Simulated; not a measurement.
# P (layers cut from the bulk crystal): band gap by G0W0 on PBE, part 2 of 2

Wanted: the gap of P (layers cut from the bulk crystal) with a many-body correction, and the time that it takes.

PBE, then G0W0 on it, plane waves, PAW. Known limits of the many-body steps: finite bands, screening cutoff and k mesh; no spin-orbit coupling in G0W0; screening cutoff under 40 eV in some runs; crude mesh.

So far. Step 2 (Bands along the symmetry lines): Over mesh and path the gap is 0.734 eV, from k = (0.000, 0.050, 0.000) to k = Γ. The least direct gap found is 0.736 eV, at k = Γ. The program's warnings for this run: xc potential rough in thin density.

In doubt: masses and optical values from hybrid runs of this build are listed as unsure (in some of the runs), which bears on the screening that GW takes from such a start.

### Step 3. One-shot GW

G0W0 replaces the xc potential by a self-energy built once from the orbitals of the start. Levels are corrected in the window of bands that the input names, at points of the mesh.

This step: G0W0 on PBE, plane waves, PAW.

Contents of input.yaml:

```yaml
crystal:
  lattice:
    - [4.4396593299, 0.0, 0.0]
    - [0.0, 3.2973472277, 0.0]
    - [0.0, 0.0, 27.4]
  atoms:
    - { symbol: P, position: [0.4175149717, 0.3983795, 0.4612761587] }
    - { symbol: P, position: [0.0824850283, 0.8983795, 0.4612761587] }
    - { symbol: P, position: [0.9175149717, 0.8983795, 0.5387238413] }
    - { symbol: P, position: [0.5824850283, 0.3983795, 0.5387238413] }
  periodic: [true, true, false]
kpoints:
  mp_grid: { grid: [6, 8, 1] }
hamiltonian:
  xc: pbe
  pseudopotentials: { kind: paw, paw: { folder: "./paw" } }
scf:
  occupations: { method: fixed }
  convergence: { dr2_threshold: 1.0e-10 }
gw:
  n_empty_bands: 651
  ecut_chi: 80.0
  qp_bands: [v2, c2]
  qp_kpoints: band_edges
  screening: { model: contour_deformation }
```

Command:

```console
$ dft run input.yaml --threads 3 --pin off --max-ram 92160MiB --backend cuda --events-out ev --progress --plain --runs-dir out --devices 1 --max-vram 13GiB
```

Numbers of over 12 decimals in the logs are rounded to 6 here.

The program printed:

```text
GPUs: using 1 of 1 available (devices: 1).
[...]
GPU FFT provider: cuFFT
GPU libraries: cuBLAS 13.8.2, cuFFT 12.4.0, cuSOLVER 12.3.4
Crystal: 4 atoms, lattice volume = 401.111 Å³
Basis set: ecut = 420 eV, 7891 PW (Γ)
Bands: 14, of which v1, the nominal top of the filled ones, is band 10 counted from 1 (9 counted from 0)
Symmetry: 8 space group operations
[...]
k-points: 20 of 48
[...]
GPU buffer pool allocated for 138240 grid points (all kernels)
[...]
SCF iter   1: F=—  HF=-3022.838823 eV  |F-HF|=—  |Δ(HF+E_count)|=         —  Δρ=1.74e-2  dr2=8.94e-1  ethr=3.10e-3  ⟨swp⟩=8.0  Hψ=2243  notcnv=0  defer=39
[...]
SCF iter  10: F=-3022.627271 eV  HF=-3022.627271 eV  |F-HF|=1.46e-11  |Δ(HF+E_count)|=   2.10e-9  Δρ=6.90e-8  dr2=2.74e-11  ethr=1.00e-12  ⟨swp⟩=12.3  Hψ=2489  notcnv=0
SCF 1 converged in 10 iterations: F = -3022.627271 eV  dr2 = 2.74e-11
[...]
NSCF: frozen V_eff on 20 k-points, pencils in batches of 32, up to order 56
the band table was solved once the SCF had ended and its energy, with any forces and stress, was formed, with the checks that follow a solve (2822 applications of the Hamiltonian). They found nothing against the state; the energy, forces and stress were not computed again (output.eigenvalues in the input reference)
[...]
NSCF: frozen V_eff on 20 k-points
G₀W₀ screening: q 1/20
[... further progress lines ...]
SCF converged after 10 iterations
Free energy (F): -3022.627271 eV
[...]
Internal energy: -3022.627271 eV  (E = F + TS)
E sigma→0 (E₀):  -3022.627271 eV
Fermi energy:    -4.918342 eV
[...]
--- Band table (eV; the first three rows and the last of 20) ---
  k-point 0: bands = [... 6 lower, -8.3992, -6.7885, -6.7002, -4.9183, -4.1810, -3.3742, -2.2249, -1.4836]
  k-point 1: bands = [... 6 lower, -9.2616, -7.5164, -6.7006, -4.9760, -4.0018, -2.4106, -1.9644, -1.0122]
  k-point 2: bands = [... 6 lower, -8.9711, -7.8881, -6.6103, -5.3910, -3.6760, -3.4785, -1.6637, -1.3132]
  k-point 19: bands = [... 6 lower, -9.7804, -9.7804, -6.2207, -6.2207, -2.5186, -2.5186, -0.6775, -0.6775]
--- G₀W₀: contour deformation, 7 samples at zero and on the imaginary axis and 1 off it, 48 q-points, 651 empty bands' worth ---
  eigenvalues of the whole cell's RPA ε∞ on this k-mesh (on a slab, of 1 + 4πα/V) = 1.1592, 3.1941, 6.1142; static W/v taken at q = 0 is 0.448665
  bands read: the sum over 661 bands ends inside a degenerate multiplet in 8 slots, whose members it reads at an even weight; the widest, k=4: bands 661 to 662 (counted from 1) at 1/2 each
  gw.qp_kpoints: band_edges: 10 of 20 stored k-points solved, in 1 pass; an edge of the gap read off the rows below is read off those points alone
    valence top: of the k-points left out ik 11 came nearest to being solved in a further pass, in band 10 (counted from 1, as in the quasiparticle table): it holds the edge there only if its correction is more favourable than any solved in that band by at least 0.653 eV; those differ by 0.084 eV
    conduction bottom: of the k-points left out ik 4 came nearest to being solved in a further pass, in band 11 (counted from 1, as in the quasiparticle table): it holds the edge there only if its correction is more favourable than any solved in that band by at least 0.514 eV; those differ by 0.199 eV
    ik  band        ε_KS         Σx   Σc(E_QP)       V_xc       Z   E_QP_lin       E_QP  E_QP is
     0     9     -6.7002   -16.9133     1.5187   -15.0172  0.6868    -7.0953    -7.0775  root
     0    10     -4.9183   -15.1075     0.9477   -13.7547  0.6872    -5.3447    -5.3234  root
     0    11     -4.1810    -7.7238    -3.1938   -11.2879  0.7017    -3.7940    -3.8108  root
     0    12     -3.3742    -7.9056    -3.9947   -12.3603  0.7004    -2.8836    -2.9142  root
     1     9     -6.7006   -14.8485     1.9065   -12.4396  0.6611    -7.2475    -7.2031  root
     1    10     -4.9760   -15.4868     1.0492   -14.0320  0.6852    -5.4030    -5.3816  root
     1    11     -4.0018    -7.6782    -3.2901   -11.3497  0.7007    -3.6028    -3.6204  root
     1    12     -2.4106    -8.6782    -4.2616   -13.4397  0.6772    -1.8696    -1.9106  root
     2     9     -6.6103   -15.2853     1.8646   -12.9266  0.6662    -7.1444    -7.1045  root
     2    10     -5.3910   -15.6273     1.2323   -13.9792  0.6807    -5.8294    -5.8068  root
     2    11     -3.6760    -8.1720    -3.6956   -12.2966  0.6990    -3.2220    -3.2470  root
     2    12     -3.4785    -7.6075    -3.5650   -11.5827  0.6961    -3.0463    -3.0683  root
     3     9     -6.9351   -15.3692     1.8383   -13.0681  0.6585    -7.4309    -7.3979  root
     3    10     -6.1935   -15.4650     1.5363   -13.4933  0.6691    -6.6558    -6.6289  root
     3    11     -3.8493    -7.9142    -3.4171   -11.6972  0.7028    -3.4673    -3.4834  root
     3    12     -3.1606    -7.2430    -3.9325   -11.5927  0.6992    -2.7192    -2.7434  root
     5     9     -6.0636   -15.3119     1.5432   -13.3068  0.6726    -6.5584    -6.5255  root
     5    10     -5.7929   -14.7326     1.1610   -13.1734  0.6731    -6.2124    -6.1911  root
     5    11     -3.4349    -7.8420    -3.2377   -11.4191  0.6944    -3.0815    -3.0956  root
     5    12     -3.2421    -7.7021    -4.0726   -12.2407  0.7004    -2.7442    -2.7761  root
     9     9     -6.4739   -15.5550     1.7689   -13.3152  0.6661    -6.9784    -6.9449  root
     9    10     -6.4739   -15.5550     1.7689   -13.3152  0.6661    -6.9784    -6.9449  root
     9    11     -3.6522    -7.6323    -3.7242   -11.7663  0.7017    -3.2203    -3.2424  root
     9    12     -3.6522    -7.6323    -3.7242   -11.7663  0.7017    -3.2203    -3.2424  root
    10     9     -6.9316   -15.3322     1.9747   -12.9340  0.6390    -7.3866    -7.3551  root
    10    10     -5.1941   -15.8167     1.1672   -14.2328  0.6882    -5.6332    -5.6107  root
    10    11     -3.0225    -9.3732    -4.0878   -13.9995  0.6963    -2.4340    -2.4839  root
    10    12     -3.0022    -7.9860    -3.9508   -12.3955  0.6949    -2.5122    -2.5435  root
    13     9     -6.8308   -15.1437     1.9617   -12.6980  0.6566    -7.3542    -7.3148  root
    13    10     -6.0304   -15.5399     1.6309   -13.4418  0.6724    -6.5298    -6.4977  root
    13    11     -3.0668    -7.9318    -3.8485   -12.2104  0.6944    -2.6101    -2.6367  root
    13    12     -2.2938    -7.4079    -4.0918   -11.9411  0.6842    -1.8226    -1.8525  root
    16     9     -5.8259   -15.9415     1.4019   -14.1189  0.6817    -6.2707    -6.2464  root
    16    10     -5.8259   -15.9415     1.4019   -14.1189  0.6817    -6.2707    -6.2464  root
    16    11     -2.2043    -8.7565    -4.3336   -13.6152  0.6794    -1.6328    -1.6791  root
    16    12     -2.2043    -8.7565    -4.3336   -13.6152  0.6794    -1.6328    -1.6791  root
    19     9     -6.2207   -15.4932     1.7666   -13.2443  0.6682    -6.7388    -6.7030  root
    19    10     -6.2207   -15.4932     1.7666   -13.2443  0.6682    -6.7388    -6.7030  root
    19    11     -2.5186    -7.4329    -3.9814   -11.8556  0.6893    -2.0491    -2.0773  root
    19    12     -2.5186    -7.4329    -3.9814   -11.8556  0.6893    -2.0491    -2.0773  root
```

The job ended after 83 s (1 × NVIDIA H100 80GB HBM3 (shared by 6 runs) with 3 threads of AMD EPYC 7R13 (Zen 3), shared host; peak memory 4.1 GiB; 1.9 min of CPU time).

This step gave:

| Item | Value |
| --- | --- |
| bands summed | 661 |
| plane waves in the screening matrix | 653 |
| q-points in the mesh | 48 |
| G0W0 gap over the corrected points | 1.513 eV |
| k of the valence top | 0, 0, 0 |
| k of the conduction bottom | 0, 0, 0 |
| starting gap on the mesh | 0.7373 eV |
| Z at the valence top | 0.6872 |
| Z at the conduction bottom | 0.7017 |
| least direct G0W0 gap over the corrected points | 1.513 eV |

Over 10 of 20 irreducible mesh points the G0W0 gap is 1.513 eV, direct, at k = Γ. The PBE gap of this run on the mesh is 0.737 eV. The two states that bound the G0W0 gap lie that far apart at the start, so the correction of the gap is 1.513 − 0.737 = +0.776 eV. The start of this run differs from the step before in mesh (4×6×1 and 6×8×1).

Labels follow the order of the start: v1 is the top filled band, c1 the lowest empty one; levels that stay degenerate share a row, the window can cut a multiplet, doubted levels are not marked in this list, bands outside the window were not corrected, and the list may be a part of the corrected levels. Levels before and after the correction, in eV, zero at the valence-band top of each column:

|  | conduction bottom | valence top |
| --- | --- | --- |
| Kohn-Sham | 0.74 | 0.00 |
| G0W0 | 1.51 | 0.00 |

|  | level | occupation | energy (eV) |
| --- | --- | --- | --- |
| Kohn-Sham | Γ v2 | 2 | -1.782 |
| Kohn-Sham | Γ v1 | 2 | 0.000 |
| Kohn-Sham | Γ c1 | 0 | 0.737 |
| Kohn-Sham | Γ c2 | 0 | 1.544 |
| G0W0 | Γ v2 | 2 | -1.754 |
| G0W0 | Γ v1 | 2 | 0.000 |
| G0W0 | Γ c1 | 0 | 1.513 |
| G0W0 | Γ c2 | 0 | 2.409 |

The parts of the quasiparticle energy for the two states that bound the G0W0 gap, in eV on the run's own scale (QP = start + Σx + Σc − Vxc, with Σc at the quasiparticle energy):

| edge | k | band | start | Σx | Σc | Vxc | Z | QP |
| --- | --- | --- | --- | --- | --- | --- | --- | --- |
| valence top | Γ | 10 | −4.918 | −15.107 | 0.948 | −13.755 | 0.687 | −5.323 |
| conduction bottom | Γ | 11 | −4.181 | −7.724 | −3.194 | −11.288 | 0.702 | −3.811 |

### Step 4. Side by side

Each gap is the least one over the points named; times are wall times on shared hosts, not benchmarks. A G0W0 time includes the run's own self-consistent start. Rows marked * are further runs, not shown as steps, whose inputs differ from the G0W0 step on the same start in the columns given; solver thresholds can differ too. Rows marked ? have an edge level that the program doubts.

| level | mesh | files, cutoff | bands summed, screening | points | gap (eV) | valence top | conduction bottom | least direct gap (eV) | time |
| --- | --- | --- | --- | --- | --- | --- | --- | --- | --- |
| PBE | 4×6×1 | soft_1 PAW, 420 eV | - | mesh and path | 0.734 | (0.000, 0.050, 0.000) | Γ | 0.736 | 18 s |
| G0W0@PBE*? | 6×8×1 | soft_1 PAW, 420 eV | 117, 24 eV | 13 of 20 irreducible mesh points | 1.431 | Γ | (0.000, 0.125, 0.000) | 1.440 | 30 s |
| G0W0@PBE* | 6×8×1 | soft_1 PAW, 420 eV | 312, 48 eV | 10 of 20 irreducible mesh points | 1.400 | Γ | Γ | 1.400 | 36 s |
| G0W0@PBE | 6×8×1 | soft_1 PAW, 420 eV | 661, 80 eV | 10 of 20 irreducible mesh points | 1.513 | Γ | Γ | 1.513 | 83 s |
| G0W0@PBE*? | 6×8×1 | soft_1 PAW, 420 eV | 1207, 120 eV | 10 of 20 irreducible mesh points | 1.554 | Γ | Γ | 1.554 | 2.2 min |
| G0W0@PBE* | 8×10×1 | soft_1 PAW, 420 eV | 312, 48 eV | 14 of 30 irreducible mesh points | 1.434 | Γ | Γ | 1.434 | 84 s |
| G0W0@PBE* | 2×2×1 | soft_1 PAW, 420 eV | 312, 48 eV | all 4 irreducible mesh points | 0.588 | Γ | Γ | 0.588 | 20 s |
| G0W0@PBE* | 4×4×1 | soft_1 PAW, 420 eV | 312, 48 eV | 5 of 9 irreducible mesh points | 1.254 | Γ | Γ | 1.254 | 24 s |

### Step 5. Results

```json
{"PBE gap over mesh and path": "0.734 eV, from k = (0.000, 0.050, 0.000) to k = Γ", "G0W0@PBE gap over 10 of 20 irreducible mesh points": "1.513 eV, direct, at k = Γ", "GW settings": "6×8×1 mesh, 651 empty bands, screening to 80 eV", "known limits": "finite bands, screening cutoff and k mesh; no spin-orbit coupling in G0W0; screening cutoff under 40 eV in some runs; crude mesh"}
```

What this shows: Over 10 of 20 irreducible mesh points the G0W0 gap is 1.513 eV, direct, at k = Γ. The PBE gap of this run on the mesh is 0.737 eV. The two states that bound the G0W0 gap lie that far apart at the start, so the correction of the gap is 1.513 − 0.737 = +0.776 eV. The valence state moves by −5.323 − (−4.918) = −0.405 eV and the conduction state by −3.811 − (−4.181) = +0.370 eV, on the run's own scale; how far single levels stand from their limit in bands is not shown. Over mesh and path, PBE puts the valence top at k = (0.000, 0.050, 0.000), where no G0W0 correction was computed. The G0W0 gap over the whole zone is therefore not known from this run; at its settings it can only be equal to or under the 1.513 eV found, and no correction is carried over from another point. For the start itself the gap is 0.734 eV over mesh and path and 0.737 eV on the mesh of the G0W0 run, in runs that differ in mesh (4×6×1 and 6×8×1). From 117 bands and 24 eV to 1207 bands and 120 eV the gap moves by 1.554 − 1.431 = +0.123 eV (rung by rung 1.431, 1.400, 1.513, 1.554 eV); bands and screening cutoff rise together, so their parts are not told apart. The states that bound the gap change along the series, so no limit is drawn and it is not known. With the 8×10×1 mesh in place of the 6×8×1 mesh and all else as in the G0W0@PBE row with 312 bands, the gap differs by 1.434 − 1.400 = +0.034 eV, and that of the start by 0.738 − 0.737 = +0.001 eV. With the 2×2×1 mesh in place of the 6×8×1 mesh and all else as in the G0W0@PBE row with 312 bands, the gap differs by 0.588 − 1.400 = −0.812 eV, and that of the start by 0.701 − 0.737 = −0.036 eV. With the 4×4×1 mesh in place of the 6×8×1 mesh and all else as in the G0W0@PBE row with 312 bands, the gap differs by 1.254 − 1.400 = −0.146 eV, and that of the start by 0.733 − 0.737 = −0.004 eV. G0W0 on other starts in this series, not shown as steps and not all at these settings: 1.964 eV on HSE06 (6×8×1, soft_1 PAW, 312 bands, 48 eV). The G0W0 runs are scalar-relativistic. G0W0 is shown with one set of atomic data (soft_1 PAW), so the error from the files is not known here. A screening cutoff under 40 eV is crude: G0W0@PBE with 117 bands at 24 eV. The 2×2×1 mesh is crude for this cell: the images of its supercell lie only 7 Å apart.

[Paths, hosts, dates, memory and timing lines, banners, echoed tables and standing remarks are left out of the program output.]

[Logs are printed without paths, hosts, clocks, repeated set-up lines and the standing remarks that a program may print on its own settings, such as how far it seeks lower states.]

[Runs of the session that timed out or met a known fault of the program may be left out.]

[Cells called generated may have been cut or substituted from an entry of the Crystallography Open Database or the Materials Project.]

[Hosts, paths, dates, database ids (printed as entryN), source tags and the programs' standing remarks are cut or masked in the printed files.]
